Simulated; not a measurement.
# EuZnGe: which magnetic order is lowest

A self-consistent run ends on one state, which hangs on the start. Several orders of EuZnGe are therefore started and their energies compared.

Program: an electronic-structure code. Level of theory: PBEsol; plane-wave spin-polarised DFT, collinear, default PAW files, self-consistent single point. Results are calculated unless marked as measured.

## 1. The starting structure

It takes space group P6_3/mmc (No. 194, hexagonal). The conventional cell has a = 4.280 Å, b = 4.280 Å, c = 8.662 Å, α = 90.00°, β = 90.00°, γ = 120.00°. Eu has 6 Zn at 3.29 Å and 6 Ge at 3.29 Å nearest. Nearest to Zn lie 3 Ge at 2.47 Å and 6 Eu at 3.29 Å. Ge has 3 Zn at 2.47 Å and 6 Eu at 3.29 Å nearest. Farther neighbours are not listed.

## 2. Run 1 (ferro ++)

A self-consistent run from these starting moments shows which magnetic state they lead to.

All moments start parallel, the simplest order.

input.yaml reads:

```yaml
crystal:
  lattice:
    - [4.2801082499, 0.0, 0.0]
    - [-2.140054125, 3.7066824754, 0.0]
    - [0.0, 0.0, 8.66232078]
  atoms:
    - { symbol: Eu, position: [0.0, 0.0, 0.5], spin: 7.0 }
    - { symbol: Eu, position: [0.0, 0.0, 0.0], spin: 7.0 }
    - { symbol: Zn, position: [0.66666667, 0.33333333, 0.75] }
    - { symbol: Zn, position: [0.33333333, 0.66666667, 0.25] }
    - { symbol: Ge, position: [0.66666667, 0.33333333, 0.25] }
    - { symbol: Ge, position: [0.33333333, 0.66666667, 0.75] }
magnetization:
  spin_polarized: true
kpoints:
  mp_grid: { grid: [10, 10, 4] }
hamiltonian:
  xc: pbesol
scf:
  occupations: { method: fermi_dirac, width: 0.1 }
  lower_state_search: "off"
checkpoint:
  write: ground.run
  compress: false
  write_wavefunctions: false
  write_every: 100000
```

Run with:

```console
dft run input.yaml --threads 4 --pin off --max-ram 8192MiB --backend cpu --events-out ev --progress --plain --runs-dir out
```

Numbers of over 12 decimals in the logs are rounded to 6 here.

The program printed:

```text
Engine: dft, x86_64-unknown-linux-gnu
Pseudopotentials: kind: paw
Pseudopotential: Eu, paw, valence charge 17, recommended cutoff 420 eV (normal), Eu.paw
Pseudopotential: Zn, paw, valence charge 12, recommended cutoff 420 eV (normal), Zn.paw
Pseudopotential: Ge, paw, valence charge 14, recommended cutoff 420 eV (normal), Ge.paw
Functional definition: PBEsol
  exchange = pbesol_x
  correlation = pbesol_c
Crystal: 6 atoms, lattice volume = 137.428 Å³
Basis set: ecut = 420 eV, 2663 PW (Γ)
Bands: 60, of which v1, the nominal top of the filled ones, is band 43 counted from 1 (42 counted from 0)
Symmetry: 24 space group operations
Space group: P63/mmc (ITA 194), of the structure as read, at distance tolerance 5.2e-5 Å
Magnetic group: BNS 194.263 (UNI 1493), of the structure as read, at distance tolerance 5.2e-5 Å
k-points: 42 of 400
Non-local potential: Eu, projectors of the file, l = 0: 3, l = 1: 2, l = 2: 2, l = 3: 3
Non-local potential: Zn, projectors of the file, l = 0: 2, l = 1: 2, l = 2: 3, l = 3: 1
Non-local potential: Ge, projectors of the file, l = 0: 2, l = 1: 2, l = 2: 3, l = 3: 1
PAW form: soft (Blöchl's): semilocal exchange-correlation on the pseudo side does not see the compensation charge
PAW frozen core: Eu, regenerated for the run's functional, and the local potential with it (the file was generated under x = pbe(κ = 0.804, μ = 0.219515), c = pbe(β = 0.066725))
PAW frozen core: Zn, regenerated for the run's functional, and the local potential with it (the file was generated under x = pbe(κ = 0.804, μ = 0.219515), c = pbe(β = 0.066725))
PAW frozen core: Ge, regenerated for the run's functional, and the local potential with it (the file was generated under x = pbe(κ = 0.804, μ = 0.219515), c = pbe(β = 0.066725))
PAW one-centre angular grid: Eu, 590 points (default); XC on 64 Gauss nodes
PAW one-centre angular grid: Zn, 590 points (default); XC on 64 Gauss nodes
PAW one-centre angular grid: Ge, 590 points (default); XC on 64 Gauss nodes
Initial density: superposition of atomic densities (chi_scale 0.1, normalization cell)
Starting moments: Σ|m| = 14 μB on 2 of 6 sites
Initial wavefunctions: pseudopotential atomic-orbital guess
Functional: x = pbesol(κ = 0.804, μ = 0.123457), c = pbesol(β = 0.046)
SCF iter   1: F=—  HF=-32398.223718 eV  |F-HF|=—  |Δ(HF+E_count)|=         —  Δρ=2.46e-1 (↑2.46e-1 ↓1.86e-1)  dr2=8.64e0  dr2_m=5.77e1  M=14.445 μB ∫|m|=14.811 μB  β_m=1.00  ethr=3.10e-3  ⟨swp⟩=6.0  Hψ=19455  notcnv=0  defer=14
preconditioner: auto → Kerker (q_TF=auto, 2.523 Å⁻¹)  [metal: Δε(μ)=0.021 eV  Ē_g=13.377 eV  σ=0.100 eV  W_gap=0.05  n_scr=36 (ndim 8)  ℏωp=28.7 eV  f_vac=0.000  D(μ)=2.36/eV (n_scr^D=10)]
spin=Collinear: Kerker preconditioning applied to the charge; magnetization (m = ρ↑ − ρ↓) channel mixes plain (no charge-response kernel on spin).
SCF iter   2: F=—  HF=-32383.768739 eV  |F-HF|=—  |Δ(HF+E_count)|=    1.45e1  Δρ=2.20e-2 (↑2.01e-2 ↓2.20e-2)  dr2=9.96e-1  dr2_m=3.92e-1  M=14.005 μB ∫|m|=14.330 μB  β_m=1.00  ethr=3.10e-3  ⟨swp⟩=3.5  Hψ=13843  notcnv=0  defer=161
SCF iter   3: F=—  HF=-32391.947569 eV  |F-HF|=—  |Δ(HF+E_count)|=    8.18e0  Δρ=2.17e-2 (↑2.17e-2 ↓9.21e-3)  dr2=1.30e0  dr2_m=8.48e-2  M=14.083 μB ∫|m|=14.420 μB  β_m=1.00  ethr=1.16e-3  ⟨swp⟩=2.0  Hψ=9055  notcnv=0  defer=287
SCF iter   4: F=—  HF=-32396.528391 eV  |F-HF|=—  |Δ(HF+E_count)|=    4.58e0  Δρ=5.78e-2 (↑5.78e-2 ↓4.88e-3)  dr2=3.85e0  dr2_m=1.14e0  M=13.350 μB ∫|m|=13.565 μB  β_m=0.30  ethr=1.16e-3  ⟨swp⟩=3.6  Hψ=12790  notcnv=0  defer=304
SCF iter   5: F=—  HF=-32398.860500 eV  |F-HF|=—  |Δ(HF+E_count)|=    2.33e0  Δρ=4.26e-3 (↑2.46e-3 ↓4.26e-3)  dr2=1.68e-2  dr2_m=7.32e-3  M=13.955 μB ∫|m|=14.210 μB  β_m=1.00  ethr=1.16e-3  ⟨swp⟩=2.9  Hψ=9288  notcnv=0  defer=310
SCF iter   6: F=—  HF=-32400.175617 eV  |F-HF|=—  |Δ(HF+E_count)|=    1.32e0  Δρ=8.37e-3 (↑8.37e-3 ↓2.41e-3)  dr2=1.19e-1  dr2_m=1.65e-2  M=14.050 μB ∫|m|=14.331 μB  β_m=1.00  ethr=1.96e-5  ⟨swp⟩=2.1  Hψ=9816  notcnv=0  defer=300
SCF iter   7: F=—  HF=-32400.906133 eV  |F-HF|=—  |Δ(HF+E_count)|=   7.31e-1  Δρ=5.75e-3 (↑5.75e-3 ↓2.00e-3)  dr2=6.28e-2  dr2_m=6.57e-3  M=14.030 μB ∫|m|=14.304 μB  β_m=1.00  ethr=1.96e-5  ⟨swp⟩=2.4  Hψ=8989  notcnv=0  defer=300
SCF iter   8: F=—  HF=-32401.195112 eV  |F-HF|=—  |Δ(HF+E_count)|=   2.89e-1  Δρ=1.23e-3 (↑1.23e-3 ↓1.18e-3)  dr2=2.99e-3  dr2_m=8.59e-4  M=14.001 μB ∫|m|=14.268 μB  β_m=0.30  ethr=1.96e-5  ⟨swp⟩=2.3  Hψ=9263  notcnv=0  defer=300
Mixer restart at iter 8: flushing history
spin-set hold released at iteration 8 (site moments contracting): the magnetisation degrees of freedom join the quasi-Newton model from the next iteration; the mixer history was flushed
SCF iter   9: F=—  HF=-32401.304534 eV  |F-HF|=—  |Δ(HF+E_count)|=   1.09e-1  Δρ=1.36e-3 (↑1.36e-3 ↓1.13e-3)  dr2=3.23e-4  dr2_m=1.90e-3  M=13.993 μB ∫|m|=14.258 μB  β_m=0.57  ethr=3.47e-6  ⟨swp⟩=2.2  Hψ=8988  notcnv=0  defer=300
SCF iter  10: F=—  HF=-32401.424940 eV  |F-HF|=—  |Δ(HF+E_count)|=   1.20e-1  Δρ=9.81e-3 (↑9.81e-3 ↓7.65e-4)  dr2=1.34e-1  dr2_m=2.73e-2  M=14.064 μB ∫|m|=14.349 μB  β_m=0.38  ethr=3.76e-7  ⟨swp⟩=3.0  Hψ=13068  notcnv=0  defer=304
SCF iter  11: F=—  HF=-32401.414665 eV  |F-HF|=—  |Δ(HF+E_count)|=   1.03e-2  Δρ=1.48e-3 (↑1.48e-3 ↓5.96e-4)  dr2=1.07e-3  dr2_m=1.33e-3  M=13.999 μB ∫|m|=14.267 μB  β_m=0.69  ethr=3.76e-7  ⟨swp⟩=3.0  Hψ=10797  notcnv=0  defer=302
SCF iter  12: F=—  HF=-32401.415028 eV  |F-HF|=—  |Δ(HF+E_count)|=   3.62e-4  Δρ=1.57e-3 (↑1.57e-3 ↓2.07e-4)  dr2=2.39e-3  dr2_m=9.69e-4  M=13.998 μB ∫|m|=14.267 μB  β_m=0.84  ethr=3.76e-7  ⟨swp⟩=2.0  Hψ=6163  notcnv=0  defer=303
SCF iter  13: F=—  HF=-32401.414892 eV  |F-HF|=—  |Δ(HF+E_count)|=   1.35e-4  Δρ=7.95e-5 (↑7.95e-5 ↓2.33e-5)  dr2=1.21e-5  dr2_m=1.69e-6  M=14.008 μB ∫|m|=14.281 μB  β_m=0.76  ethr=3.76e-7  ⟨swp⟩=2.0  Hψ=6565  notcnv=0  defer=303
SCF iter  14: F=—  HF=-32401.414895 eV  |F-HF|=—  |Δ(HF+E_count)|=   2.32e-6  Δρ=4.48e-5 (↑4.48e-5 ↓2.01e-5)  dr2=2.91e-6  dr2_m=6.97e-7  M=14.009 μB ∫|m|=14.283 μB  β_m=0.86  ethr=1.41e-8  ⟨swp⟩=2.2  Hψ=7400  notcnv=0  defer=303
SCF iter  15: F=—  HF=-32401.414895 eV  |F-HF|=—  |Δ(HF+E_count)|=   5.46e-7  Δρ=3.30e-5 (↑3.30e-5 ↓1.05e-5)  dr2=1.74e-6  dr2_m=3.01e-7  M=14.010 μB ∫|m|=14.283 μB  β_m=0.76  ethr=3.39e-9  ⟨swp⟩=2.0  Hψ=6284  notcnv=0  defer=303
iter 16 met the thresholds in force, and the SCF goes on: an eigenvalue changes by 0.85 meV, over its tolerance of 0.50 meV (output.eigenvalues, Limitations)
SCF iter  16: F=-32401.414895 eV  HF=-32401.414895 eV  |F-HF|=4.12e-8  |Δ(HF+E_count)|=   1.59e-7  Δρ=6.34e-6 (↑6.34e-6 ↓3.08e-6)  dr2=6.44e-8  dr2_m=1.59e-8  M=14.010 μB ∫|m|=14.283 μB  β_m=0.71  ethr=1.16e-10  ⟨swp⟩=9.1  Hψ=19452  notcnv=0
SCF iter  17: F=-32401.414895 eV  HF=-32401.414895 eV  |F-HF|=9.66e-8  |Δ(HF+E_count)|=   1.36e-8  Δρ=9.86e-6 (↑9.86e-6 ↓1.40e-6)  dr2=1.19e-7  dr2_m=3.04e-8  M=14.010 μB ∫|m|=14.284 μB  β_m=0.86  ethr=7.49e-11  ⟨swp⟩=2.0  Hψ=8059  notcnv=0
SCF iter  18: F=-32401.414895 eV  HF=-32401.414895 eV  |F-HF|=5.80e-9  |Δ(HF+E_count)|=  7.35e-10  Δρ=1.54e-6 (↑1.54e-6 ↓4.04e-7)  dr2=5.00e-9  dr2_m=5.83e-10  M=14.010 μB ∫|m|=14.284 μB  ethr=7.49e-11  ⟨swp⟩=1.1  Hψ=12909  notcnv=0
SCF 1 converged in 18 iterations: F = -32401.414895 eV  dr2 = 5.00e-9
  greatest PAW one-centre occupation: 1.000 electrons in one spin orbital (limit 2), on the Eu atom at site 1 (counted from 0), in its partial waves of l = 0
SCF converged after 18 iterations
an eigenvalue changed by more than its tolerance at an iteration that met the thresholds in force, so the SCF went on 1 time: the last check found none over its tolerance
Magnetization: 14.0097 μB (50.0049 up, 35.9951 down)
Absolute magnetization: 14.2879 μB (∫|ρ↑−ρ↓|, with the PAW one-centre terms)
Spin contamination: 0.0767 ħ² per cell (⟨S²⟩ above its minimum at these occupations)
Per-site moments (μB) at R_I (Å): [(6.746929, 1.355374), (6.746929, 1.355374), (0.014280, 1.019338), (0.014280, 1.019338), (-0.042268, 1.019338), (-0.042268, 1.019338)]
Free energy (F): -32401.414895 eV
Harris-Foulkes:  -32401.414895 eV  (|F-HF|=5.80e-9)
Internal energy: -32401.205125 eV  (E = F + TS)
E sigma→0 (E₀):  -32401.310010 eV
Entropy (-TS):   -0.209771 eV (-34.962 meV/atom)
Fermi energy:    10.634761 eV
--- Per-component energies (eV) ---
  E_band       = -161.165348
  E_kinetic    = 1196.484535
  E_local      = -11736.797422  (includes V_loc(G=0)·N_el)
  E_nonlocal   = 2995.683355
  E_hartree    = 4935.088508
  E_xc         = -779.511804
  E_vxc        = -647.217749  (∫ρ·V_xc dr)
  E_paw        = -20096.945895  (= ΣΔE_a)
  E_vpaw       = -1839.497678  (= ΣTr[D̂ρ^β])
  E_aug_tail   = 0.000017  (compensation charges beyond the density's cutoff)
  E_ewald      = -8919.810663
  E_core_change = 4.604245  (= ΣΔE_core)
  E_smearing   = -0.209771  (= −TS)
  E_closure    = 0.000000  (closes the sum)
  Σ components = -32401.414895   (vs F -32401.414895, Δ=0.00e0)
```

Wall time 20 s (4 threads of Intel Xeon Platinum 8488C (Sapphire Rapids), shared host); peak memory 0.96 GiB.

Reading the cycles: dr2 is the Hartree energy of the density residual (eV), the measure of convergence; HF is the Harris–Foulkes estimate of the energy, which meets the free energy F at convergence.

Site moment by atom:

| atom | site moment (μB) |
| --- | --- |
| Eu1 | 6.75 |
| Eu2 | 6.75 |
| Zn3 | 0.01 |
| Zn4 | 0.01 |
| Ge5 | -0.04 |
| Ge6 | -0.04 |

The run ends ferromagnetic, with moments up to 6.75 μB.

## 3. Start 2: antiferro q=(0,1/2,1/2) +−+−

Wavevectors q are in fractions of the reciprocal vectors of the first cell as typed.

Opposed moments come next.

The cell is doubled to 12 atoms to hold this order.

input.yaml, the sections that differ from step 2:

```yaml
crystal:
  lattice:
    - [4.2801082499, 0.0, 0.0]
    - [-4.28010825, 7.4133649508, 0.0]
    - [-2.140054125, 3.7066824754, 8.66232078]
  atoms:
    - { symbol: Eu, position: [0.0, 0.75, 0.5], spin: 7.0 }
    - { symbol: Eu, position: [0.0, 0.25, 0.5], spin: -7.0 }
    - { symbol: Eu, position: [0.0, 0.0, 0.0], spin: 7.0 }
    - { symbol: Eu, position: [0.0, 0.5, 0.0], spin: -7.0 }
    - { symbol: Zn, position: [0.66666667, 0.791666665, 0.75] }
    - { symbol: Zn, position: [0.66666667, 0.291666665, 0.75] }
    - { symbol: Zn, position: [0.33333333, 0.208333335, 0.25] }
    - { symbol: Zn, position: [0.33333333, 0.708333335, 0.25] }
    - { symbol: Ge, position: [0.66666667, 0.041666665, 0.25] }
    - { symbol: Ge, position: [0.66666667, 0.541666665, 0.25] }
    - { symbol: Ge, position: [0.33333333, 0.958333335, 0.75] }
    - { symbol: Ge, position: [0.33333333, 0.458333335, 0.75] }
kpoints:
  mp_grid: { grid: [9, 9, 9] }
# magnetization, hamiltonian, scf, checkpoint: as in step 2
```

The program printed:

```text
[...]
Crystal: 12 atoms, lattice volume = 274.855 Å³
Basis set: ecut = 420 eV, 5343 PW (Γ)
Bands: 120, of which v1, the nominal top of the filled ones, is band 86 counted from 1 (85 counted from 0)
Symmetry: 4 space group operations
[...]
k-points: 125 of 729 (time reversal used)
[...]
Starting moments: Σ|m| = 28 μB on 4 of 12 sites
Starting magnetic order: antiferromagnet; a translation exchanges its spin sublattices: spin-degenerate at every k-point
[...]
SCF iter   1: F=—  HF=-64796.679517 eV  |F-HF|=—  |Δ(HF+E_count)|=         —  Δρ=2.19e-1 (↑2.19e-1 ↓2.19e-1)  dr2=1.75e1  dr2_m=1.16e2  M=0.000 μB ∫|m|=29.523 μB  β_m=1.00  ethr=3.10e-3  ⟨swp⟩=6.0  Hψ=60173  notcnv=0  defer=75
[...]
SCF iter  17: F=-64802.728655 eV  HF=-64802.728655 eV  |F-HF|=5.08e-8  |Δ(HF+E_count)|=   1.12e-7  Δρ=2.68e-6 (↑2.68e-6 ↓2.68e-6)  dr2=6.87e-8  dr2_m=5.95e-9  M=0.000 μB ∫|m|=27.740 μB  ethr=5.81e-11  ⟨swp⟩=11.8  Hψ=72957  notcnv=0
SCF 1 converged in 17 iterations: F = -64802.728655 eV  dr2 = 6.87e-8
[...]
SCF converged after 17 iterations
Magnetization: 0.0000 μB (86.0000 up, 86.0000 down)
Absolute magnetization: 27.7482 μB (∫|ρ↑−ρ↓|, with the PAW one-centre terms)
[...]
Per-site moments (μB) at R_I (Å): [(6.711529, 1.355374), (-6.711529, 1.355374), (6.711529, 1.355374), (-6.711529, 1.355374), (-4.358178494520979e-16, 1.019338), (2.9867964267271165e-16, 1.019338), (-0.00926604, 1.019338), (0.00926604, 1.019338), (-0.00947333, 1.019338), (0.00947333, 1.019338), (-1.0434095905853736e-16, 1.019338), (6.397828440925147e-17, 1.019338)]
Free energy (F): -64802.728655 eV
[...]
Internal energy: -64802.263962 eV  (E = F + TS)
E sigma→0 (E₀):  -64802.496308 eV
Entropy (-TS):   -0.464693 eV (-38.724 meV/atom)
Fermi energy:    10.676312 eV
[...]
```

It took 3 min on 4 threads; peak memory 4.3 GiB.

Site moment by atom:

| atom | site moment (μB) |
| --- | --- |
| Eu1 | 6.71 |
| Eu2 | -6.71 |
| Eu3 | 6.71 |
| Eu4 | -6.71 |
| Zn5 | 0.00 |
| Zn6 | 0.00 |
| Zn7 | -0.01 |
| Zn8 | 0.01 |
| Ge9 | -0.01 |
| Ge10 | 0.01 |
| Ge11 | 0.00 |
| Ge12 | 0.00 |

The run ends antiferromagnetic, with moments up to 6.71 μB, 8.43 meV an atom above the first run in free energy.

(Part 1 of 2 ends here.)

[Logs and program files are shortened in this print: banners, set-up blocks, solver, clock and traceback lines can be left out without a mark of their own.]

[Logs are printed without paths, hosts, clocks, repeated set-up lines and the standing remarks that a program may print on its own settings, such as how far it seeks lower states.]

[Hosts, paths, dates, database ids (printed as entryN), source tags and the programs' standing remarks are cut or masked in the printed files.]

[Where a cell is said to come from a database of computed structures, the database is the Materials Project.]
